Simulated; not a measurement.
# Charge state 0 of H_P in BP (F-43m)

Wanted: the geometry of H_P at charge 0 in BP (F-43m), and the states that it brings. We take a cell of 54 host atoms with 1 P taken out and 1 H put in.

Main program and level: unnamed code; plane-wave PAW DFT, r2SCAN; relaxation and single points of a defect supercell.

**1. Set-up**

The cell holds 54 atoms: 27 B, 26 P and 1 H. Its edges and angles: a = 9.623 Å, b = 9.623 Å, c = 9.623 Å, α = 60.0°, β = 60.0°, γ = 60.0°. It derives from BP (space group F-43m). Nearest the centre at fractional (0.250, 0.583, 0.583): H10 at 0.00 Å, B35 at 1.96 Å, B29 at 1.96 Å, B17 at 1.96 Å, B33 at 1.96 Å, P28 at 3.21 Å, P14 at 3.21 Å, P6 at 3.21 Å.

Structure file:

```xyz
54
Lattice="0.0000 6.8046 6.8046 6.8046 0.0000 6.8046 6.8046 6.8046 0.0000" Properties=species:S:1:pos:R:3 pbc="T T T"
B     0.0000    0.0000    0.0000
P     3.4023    3.4023    3.4023
B     2.2682    2.2682    0.0000
P     5.6705    5.6705    3.4023
B     4.5364    4.5364    0.0000
P     7.9386    7.9386    3.4023
B     2.2682    0.0000    2.2682
P     5.6705    3.4023    5.6705
B     4.5364    2.2682    2.2682
H     7.9386    5.6705    5.6705
B     6.8046    4.5364    2.2682
P    10.2068    7.9386    5.6705
B     4.5364    0.0000    4.5364
P     7.9386    3.4023    7.9386
B     6.8046    2.2682    4.5364
P    10.2068    5.6705    7.9386
B     9.0727    4.5364    4.5364
P    12.4750    7.9386    7.9386
B     0.0000    2.2682    2.2682
P     3.4023    5.6705    5.6705
B     2.2682    4.5364    2.2682
P     5.6705    7.9386    5.6705
B     4.5364    6.8046    2.2682
P     7.9386   10.2068    5.6705
B     2.2682    2.2682    4.5364
P     5.6705    5.6705    7.9386
B     4.5364    4.5364    4.5364
P     7.9386    7.9386    7.9386
B     6.8046    6.8046    4.5364
P    10.2068   10.2068    7.9386
B     4.5364    2.2682    6.8046
P     7.9386    5.6705   10.2068
B     6.8046    4.5364    6.8046
P    10.2068    7.9386   10.2068
B     9.0727    6.8046    6.8046
P    12.4750   10.2068   10.2068
B     0.0000    4.5364    4.5364
P     3.4023    7.9386    7.9386
B     2.2682    6.8046    4.5364
P     5.6705   10.2068    7.9386
B     4.5364    9.0727    4.5364
P     7.9386   12.4750    7.9386
B     2.2682    4.5364    6.8046
P     5.6705    7.9386   10.2068
B     4.5364    6.8046    6.8046
P     7.9386   10.2068   10.2068
B     6.8046    9.0727    6.8046
P    10.2068   12.4750   10.2068
B     4.5364    4.5364    9.0727
P     7.9386    7.9386   12.4750
B     6.8046    6.8046    9.0727
P    10.2068   10.2068   12.4750
B     9.0727    9.0727    9.0727
P    12.4750   12.4750   12.4750
```

Known beforehand: the electronic dielectric constant, 9.31, and the static one, 9.42, computed on the host (DFPT, PBEsol, on the r2SCAN cell), and a cell off the functional's own equilibrium shifts the ionic part.

The cell's shortest repeat is 9.6 Å.

**2. Relaxing the atoms, r2SCAN**

Random displacements of about 0.05 Å break the site symmetry at the start, so that the relaxation can reach a distorted minimum if there is one. Forces are taken on a 2×2×2 shifted mesh.

File q0.relax/input.yaml:

```yaml
crystal:
  lattice:
    - [0.0, 2.26818541, 2.26818541]
    - [2.26818541, 0.0, 2.26818541]
    - [2.26818541, 2.26818541, 0.0]
  atoms:
    - { symbol: B, position: [0.0, 0.0, 0.0] }
    - { symbol: P, position: [0.75, 0.75, 0.75] }
  supercell: [3, 3, 3]
  defects: [{ substitution: { at: 9, symbol: H } }]
basis:
  ecutwfc: 500
  xc_grid: 2
hamiltonian:
  xc: r2scan
  pseudopotentials: { kind: paw, paw: { folder: soft_1 } }
kpoints:
  mp_grid: { grid: [2, 2, 2], shift: [0.5, 0.5, 0.5] }
scf:
  occupations: { method: fixed }
  max_iter: 80
output:
  forces: true
  charged_corrections: { epsilon: 9.31, static_epsilon: 9.42 }
relax:
  f_tol: 0.02
  max_steps: 80
  random_displacement: { amplitude: 0.05, seed: 3558 }
checkpoint:
  write: "../q0.relax.run"
  compress: false
  write_wavefunctions: true
  write_every: 100000
```

Launch:

```sh
$ dft run input.yaml --threads 4 --pin off --max-ram 7536MiB --backend cpu --events-out ev --progress --plain --runs-dir out
```

Numbers of over 12 decimals in the logs are rounded to 6 here.

The log of the run:

```text
[... repeated set-up lines and file paths are left out, and long positions are rounded to six places ...]
Engine: dft, aarch64-unknown-linux-gnu
Pseudopotentials: kind: paw
Pseudopotential: B, paw, valence charge 3, recommended cutoff 500 eV (meta_gga), soft_1/B.paw
Pseudopotential: P, paw, valence charge 5, recommended cutoff 500 eV (meta_gga), soft_1/P.paw
Pseudopotential: H, paw, valence charge 1, recommended cutoff 500 eV (meta_gga), soft_1/H.paw
Functional definition: r2SCAN
  parameter k0 = 0.174
  parameter k1 = 0.065
  parameter a1 = 4.9479
  exchange = r2scan_x(k0 = k0, k1 = k1, a1 = a1)
  correlation = r2scan_c
Crystal: 54 atoms, lattice volume = 630.129 Å³
Basis set: ecut = 500 eV, 16049 PW (Γ), exchange–correlation on 144×144×144 points (8 copies of the dense FFT grid, shifted against one another)
Bands: 160, of which v1, the nominal top of the filled ones, is band 106 counted from 1 (105 counted from 0)
Symmetry: 1 space group operations
k-points: 4 of 8 (time reversal used)
Non-local potential: B, projectors of the file, l = 0: 2, l = 1: 2, l = 2: 1
Non-local potential: P, projectors of the file, l = 0: 2, l = 1: 2, l = 2: 1
Non-local potential: H, projectors of the file, l = 0: 2, l = 1: 1
PAW form: soft (Blöchl's): semilocal exchange-correlation on the pseudo side does not see the compensation charge
PAW frozen core: B, regenerated for the run's functional (the file was generated under x = pbe(κ = 0.804, μ = 0.219515), c = pbe(β = 0.066725))
PAW frozen core: P, regenerated for the run's functional (the file was generated under x = pbe(κ = 0.804, μ = 0.219515), c = pbe(β = 0.066725))
PAW one-centre angular grid: B, 302 points (default); XC on 223 of its mesh's 2233 points in the sphere
PAW one-centre angular grid: P, 302 points (default); XC on 160 Gauss nodes
PAW one-centre angular grid: H, 302 points (default); XC on 160 Gauss nodes
Initial density: superposition of atomic densities (chi_scale 0.1, normalization cell), built separately for each of the 2 bonded fragments (scf.initial_density.interfragment_charge_transfer: auto; true builds it for the cell as a whole; [...]
Initial wavefunctions: pseudopotential atomic-orbital guess
Functional: x = r2scan, c = r2scan; τ floored in thin density (d = 2e-4 eV/Å³)
SCF iter   1: F=—  HF=-24009.207313 eV  |F-HF|=—  |Δ(HF+E_count)|=         —  Δρ=8.42e-2  dr2=4.73e1  dr2_τ=5.41e0  ethr=3.10e-3  ⟨swp⟩=5.0  Hψ=2276  notcnv=0  defer=199
preconditioner: auto → Resta (q_TF=auto, 2.275 Å⁻¹)  ε∞=4.5  [insulator: Δε(μ)=0.252 eV  Ē_g=11.563 eV  n_scr=136 (ndim 8)  ℏωp=21.5 eV  f_vac=0.000  ε∞_Penn≈4.5]
SCF iter   2: F=—  HF=-24000.544693 eV  |F-HF|=—  |Δ(HF+E_count)|=    8.66e0  Δρ=4.21e-2  dr2=1.05e1  dr2_τ=2.24e-1  ethr=3.10e-3  ⟨swp⟩=2.0  Hψ=1112  notcnv=0  defer=208
SCF iter   3: F=—  HF=-23999.509446 eV  |F-HF|=—  |Δ(HF+E_count)|=    1.04e0  Δρ=8.03e-3  dr2=4.40e-1  dr2_τ=1.65e-2  ethr=3.10e-3  ⟨swp⟩=3.0  Hψ=889  notcnv=0  defer=205
SCF iter   4: F=—  HF=-23999.536743 eV  |F-HF|=—  |Δ(HF+E_count)|=   2.73e-2  Δρ=1.45e-3  dr2=1.09e-2  dr2_τ=6.62e-4  ethr=2.07e-4  ⟨swp⟩=3.0  Hψ=885  notcnv=0  defer=208
SCF iter   5: F=—  HF=-23999.540848 eV  |F-HF|=—  |Δ(HF+E_count)|=   4.10e-3  Δρ=4.61e-4  dr2=3.34e-3  dr2_τ=1.33e-4  ethr=5.15e-6  ⟨swp⟩=3.0  Hψ=792  notcnv=0  defer=208
SCF iter   6: F=—  HF=-23999.540315 eV  |F-HF|=—  |Δ(HF+E_count)|=   5.33e-4  Δρ=1.04e-4  dr2=8.39e-5  dr2_τ=4.04e-6  ethr=1.58e-6  ⟨swp⟩=2.5  Hψ=905  notcnv=0  defer=208
SCF iter   7: F=-23999.540322 eV  HF=-23999.540325 eV  |F-HF|=3.29e-6  |Δ(HF+E_count)|=   1.02e-5  Δρ=2.80e-5  dr2=6.47e-6  dr2_τ=2.96e-7  ethr=4.72e-9  ⟨swp⟩=6.0  Hψ=2174  notcnv=0
SCF 1 converged in 7 iterations: F = -23999.540322 eV  dr2 = 6.47e-6
  greatest PAW one-centre occupation: 0.765 electrons in one spin orbital (limit 2), on the P atom at site 29 (counted from 0), in its partial waves of l = 0
relax step   1: F+E_penalty+E_count = -23999.54032198 eV  Δ(F+E_penalty+E_count) = +0.000e0 eV  max|allowed force component| = 1.665e0 eV/Å  Δτ_max = 0.0000 Å  (7 SCF iters, dr2 threshold 1.00e-5 eV, accepted)
[... the SCF cycles and remarks between the steps are left out from here to the last step ...]
relax step   2: F+E_penalty+E_count = -24000.84705579 eV  Δ(F+E_penalty+E_count) = -1.307e0 eV  max|allowed force component| = 9.529e-1 eV/Å  Δτ_max = 0.1076 Å  (5 SCF iters, dr2 threshold 1.00e-4 eV, accepted)
relax step   3: F+E_penalty+E_count = -24001.29778452 eV  Δ(F+E_penalty+E_count) = -4.507e-1 eV  max|allowed force component| = 5.967e-1 eV/Å  Δτ_max = 0.1950 Å  (5 SCF iters, dr2 threshold 5.68e-5 eV, accepted)
relax step   4: F+E_penalty+E_count = -24001.53208047 eV  Δ(F+E_penalty+E_count) = -2.343e-1 eV  max|allowed force component| = 8.485e-1 eV/Å  Δτ_max = 0.1956 Å  (5 SCF iters, dr2 threshold 1.00e-4 eV, accepted)
relax step   5: F+E_penalty+E_count = -24001.87297257 eV  Δ(F+E_penalty+E_count) = -3.409e-1 eV  max|allowed force component| = 1.228e0 eV/Å  Δτ_max = 0.1952 Å  (5 SCF iters, dr2 threshold 1.00e-4 eV, accepted)
relax step   6: F+E_penalty+E_count = -24002.27268702 eV  Δ(F+E_penalty+E_count) = -3.997e-1 eV  max|allowed force component| = 1.011e0 eV/Å  Δτ_max = 0.1950 Å  (5 SCF iters, dr2 threshold 1.00e-4 eV, accepted)
relax step   7: F+E_penalty+E_count = -24002.35920199 eV  Δ(F+E_penalty+E_count) = -8.651e-2 eV  max|allowed force component| = 2.112e0 eV/Å  Δτ_max = 0.1951 Å  (5 SCF iters, dr2 threshold 1.00e-4 eV, accepted)
relax step   8: F+E_penalty+E_count = -24002.56868379 eV  Δ(F+E_penalty+E_count) = -2.095e-1 eV  max|allowed force component| = 2.477e-1 eV/Å  Δτ_max = 0.2000 Å  (5 SCF iters, dr2 threshold 1.00e-4 eV, accepted)
relax step   9: F+E_penalty+E_count = -24002.57650840 eV  Δ(F+E_penalty+E_count) = -7.825e-3 eV  max|allowed force component| = 5.584e-2 eV/Å  Δτ_max = 0.0378 Å  (5 SCF iters, dr2 threshold 3.83e-6 eV, accepted)
SCF iter   1: F=—  HF=-24002.577198 eV  |F-HF|=—  |Δ(HF+E_count)|=         —  Δρ=3.07e-4  dr2=6.01e-4  dr2_τ=1.60e-4  ethr=2.12e-6  ⟨swp⟩=5.0  Hψ=1284  notcnv=0  defer=208
SCF iter   2: F=—  HF=-24002.577196 eV  |F-HF|=—  |Δ(HF+E_count)|=   1.59e-6  Δρ=1.52e-4  dr2=1.09e-4  dr2_τ=2.96e-6  ethr=2.83e-7  ⟨swp⟩=2.0  Hψ=825  notcnv=0  defer=208
SCF iter   3: F=—  HF=-24002.577190 eV  |F-HF|=—  |Δ(HF+E_count)|=   6.82e-6  Δρ=3.30e-5  dr2=8.36e-6  dr2_τ=4.05e-7  ethr=5.14e-8  ⟨swp⟩=2.0  Hψ=751  notcnv=0  defer=208
SCF iter   4: F=—  HF=-24002.576984 eV  |F-HF|=—  |Δ(HF+E_count)|=   2.06e-4  Δρ=1.29e-5  dr2=2.24e-6  dr2_τ=1.01e-7  ethr=3.94e-9  ⟨swp⟩=3.0  Hψ=778  notcnv=0  defer=208
SCF iter   5: F=-24002.576984 eV  HF=-24002.576984 eV  |F-HF|=5.31e-8  |Δ(HF+E_count)|=   2.82e-8  Δρ=3.65e-6  dr2=9.24e-8  dr2_τ=2.64e-9  ethr=4.72e-11  ⟨swp⟩=3.5  Hψ=2441  notcnv=0
SCF 10 converged in 5 iterations: F = -24002.576984 eV  dr2 = 9.24e-8
relax step  10: F+E_penalty+E_count = -24002.57698377 eV  Δ(F+E_penalty+E_count) = -4.754e-4 eV  max|allowed force component| = 8.109e-3 eV/Å  Δτ_max = 0.0070 Å  (5 SCF iters, accepted)
NSCF: frozen V_eff on 4 k-points
the band table was solved once a step of the walk had ended and its energy, with any forces and stress, was formed, with the checks that follow a solve (3984 applications of the Hamiltonian). They found nothing against the state; [...]
iter 1 solved again at ethr=4.36e-11 eV; its pass at ethr=3.10e-3 eV (dr2=9.24e-8 eV) is discarded
SCF iter   1: F=—  HF=-24002.576984 eV  |F-HF|=—  |Δ(HF+E_count)|=         —  Δρ=3.65e-6  dr2=9.24e-8  dr2_τ=2.65e-9  ethr=4.36e-11  ⟨swp⟩=1.0  Hψ=1776  notcnv=0
SCF iter   2: F=-24002.576984 eV  HF=-24002.576984 eV  |F-HF|=3.08e-8  |Δ(HF+E_count)|=   3.80e-8  Δρ=2.37e-6  dr2=3.98e-8  dr2_τ=6.12e-10  ethr=4.36e-11  ⟨swp⟩=4.2  Hψ=1530  notcnv=0
SCF 11 converged in 2 iterations: F = -24002.576984 eV  dr2 = 3.98e-8
NSCF: frozen V_eff on 4 k-points
the band table was solved once a step of the walk had ended and its energy, with any forces and stress, was formed, with the checks that follow a solve (2450 applications of the Hamiltonian). They found nothing against the state; [...]
SCF converged after 2 iterations
Free energy (F): -24002.576984 eV
Harris-Foulkes:  -24002.576984 eV  (|F-HF|=3.08e-8)
Internal energy: -24002.576984 eV  (E = F + TS)
E sigma→0 (E₀):  -24002.576984 eV
Fermi energy:    9.289526 eV
--- Per-component energies (eV) ---
  E_band       = 437.042038
  E_kinetic    = 3195.879103
  E_local      = -1809.042059  (includes V_loc(G=0)·N_el)
  E_nonlocal   = 1021.133782
  E_hartree    = 525.938592
  E_xc         = -2677.479513
  E_vxc        = -2884.540293  (∫ρ·V_xc dr)
  E_paw        = -16866.653123  (= ΣΔE_a)
  E_vpaw       = -269.472674  (= ΣTr[D̂ρ^β])
  E_aug_tail   = -0.000073  (compensation charges beyond the density's cutoff)
  E_vtau       = 131.206129  (kinetic-family band-sum trace: ∫τ·v_τ [+ j·A + Jᵃ·Aᵃ] dr)
  E_ewald      = -7389.493854
  E_core_change = -2.859838  (= ΣΔE_core)
  E_smearing   = -0.000000  (= −TS)
  E_closure    = 0.000000  (closes the sum)
  Σ components = -24002.576984   (vs F -24002.576984, Δ=0.00e0)
--- Forces (eV/Å), atoms counted from 1 ---
  atom   1  B     -0.00110487     0.00023473     0.00012066
  atom   2  P     -0.00054056     0.00211338     0.00219422
  [... 5 atoms left out ...]
  atom   8  P     -0.00010001     0.00369351     0.00110894
  [... 1 atom left out ...]
  atom  10  H      0.00363621    -0.00466212     0.00080564
  [... 3 atoms left out ...]
  atom  14  P      0.00376393     0.00548308    -0.00817466
  [... 1 atom left out ...]
  atom  16  P     -0.00717925    -0.00341484    -0.00719200
  atom  17  B      0.00078846    -0.00144734     0.00268879
  [... 4 atoms left out ...]
  atom  22  P     -0.00395519     0.00266302    -0.00285525
  [... 3 atoms left out ...]
  atom  26  P      0.00279509    -0.00023909    -0.00594951
  [... 2 atoms left out ...]
  atom  29  B     -0.00240502     0.00023283     0.00733377
  [... 3 atoms left out ...]
  atom  33  B     -0.00033396     0.00363811    -0.00254161
  [... 1 atom left out ...]
  atom  35  B     -0.00127938    -0.00409284    -0.00627370
  [... 19 atoms left out ...]
  max |Σ_I F_I| component: 4.58e-3 eV/Å
--- Band table (eV) ---
  k-point 0: bands = ["-7.2190", "-6.2041", "-5.5897", "-5.5791", [... 152 left out ...] "15.3396", "15.5077", "15.5508", "15.7603"]
  k-point 1: bands = ["-6.8855", "-6.5342", "-6.1898", "-5.8961", [... 152 left out ...] "15.2669", "15.3284", "15.4700", "15.5334"]
  [... further k-points left out ...]
--- Relaxed structure (10 steps of the walk, 10 accepted, 0 SCFs on fresh bases) ---
  F+E_penalty+E_count = -24002.57698377 eV   max|allowed force component| = 8.109e-3 eV/Å
  atoms:
    - { symbol: B, position: [0.000695, 3.809813620549797e-5, -0.000216] }
    - { symbol: P, position: [0.251973, 0.249691, 0.249408] }
    [... 5 atoms left out ...]
    - { symbol: P, position: [0.250496, 0.582103, 0.253296] }
    [... 1 atom left out ...]
    - { symbol: H, position: [0.143786, 0.618175, 0.618433] }
    [... 3 atoms left out ...]
    - { symbol: P, position: [0.250709, 0.915279, 0.252568] }
    [... 1 atom left out ...]
    - { symbol: P, position: [0.250816, 0.914669, 0.581763] }
    - { symbol: B, position: [-0.007426, 0.669036, 0.668872] }
    [... 4 atoms left out ...]
    - { symbol: P, position: [0.585279, 0.251266, 0.582062] }
    [... 3 atoms left out ...]
    - { symbol: P, position: [0.585340, 0.582322, 0.250961] }
    [... 2 atoms left out ...]
    - { symbol: B, position: [0.345779, 0.307537, 0.673771] }
    [... 3 atoms left out ...]
    - { symbol: B, position: [0.345836, 0.674017, 0.307302] }
    [... 1 atom left out ...]
    - { symbol: B, position: [0.346272, 0.673521, 0.673190] }
    [... 19 atoms left out ...]
```

The job ended after 3.6 min (4 threads of Arm Neoverse V1, shared host; peak memory 2.9 GiB; 14 min of CPU time).

Step by step:

| step | energy less that of the first step (eV) | largest force component (eV/Å) |
| --- | --- | --- |
| 1 | 0.0000 | 1.6652 |
| 2 | -1.3067 | 0.9529 |
| 3 | -1.7575 | 0.5967 |
| 4 | -1.9918 | 0.8485 |
| 5 | -2.3327 | 1.2281 |
| 6 | -2.7324 | 1.0109 |
| 7 | -2.8189 | 2.1124 |
| 8 | -3.0284 | 0.2477 |
| 9 | -3.0362 | 0.0558 |
| 10 | -3.0367 | 0.0081 |

The atoms that moved most (Å, from the sites as typed, ahead of the random displacement, the mean shift of all atoms taken out):

```
atom      dx      dy      dz  length
 H10   0.473  -0.484  -0.487   0.834
 B29  -0.130   0.133  -0.092   0.208
 B35   0.088   0.133   0.133   0.208
 B33  -0.130  -0.092   0.134   0.208
 B17   0.028  -0.035  -0.036   0.058
 P12  -0.027  -0.010  -0.005   0.030
  P8   0.011   0.026  -0.006   0.029
 P16  -0.027  -0.005  -0.009   0.029
```

The largest force component ends at 0.0081 eV/Å, within the tolerance of 0.02 eV/Å. The energy fell by 3.04 eV, counted from the randomly displaced start.

Neighbours of H10 at the end:

| atom | distance (Å) |
| --- | --- |
| B17 | 1.188 |
| P46 | 2.560 |
| P48 | 2.566 |
| P52 | 2.569 |
| B29 | 2.575 |
| B33 | 2.578 |
| B35 | 2.589 |
| P4 | 3.281 |
| P8 | 3.283 |
| P6 | 3.294 |
| P12 | 3.297 |
| P14 | 3.299 |
| P16 | 3.301 |

Among the atoms that came to bonding distance: B17–H10 1.19 Å (from 1.96).

(Continued in part 2 of 2.)

[Logs are printed without paths, hosts, clocks, repeated set-up lines and the standing remarks that a program may print on its own settings, such as how far it seeks lower states.]

[Hosts, paths, dates, database ids (printed as entryN), source tags and the programs' standing remarks are cut or masked in the printed files.]

[A defect's name tells the site on which it was built; relaxed atoms can leave that site.]

[For some hosts the program warned that the k-mesh of the response run may be too coarse for force constants and the static dielectric constant; such warnings are not shown here.]
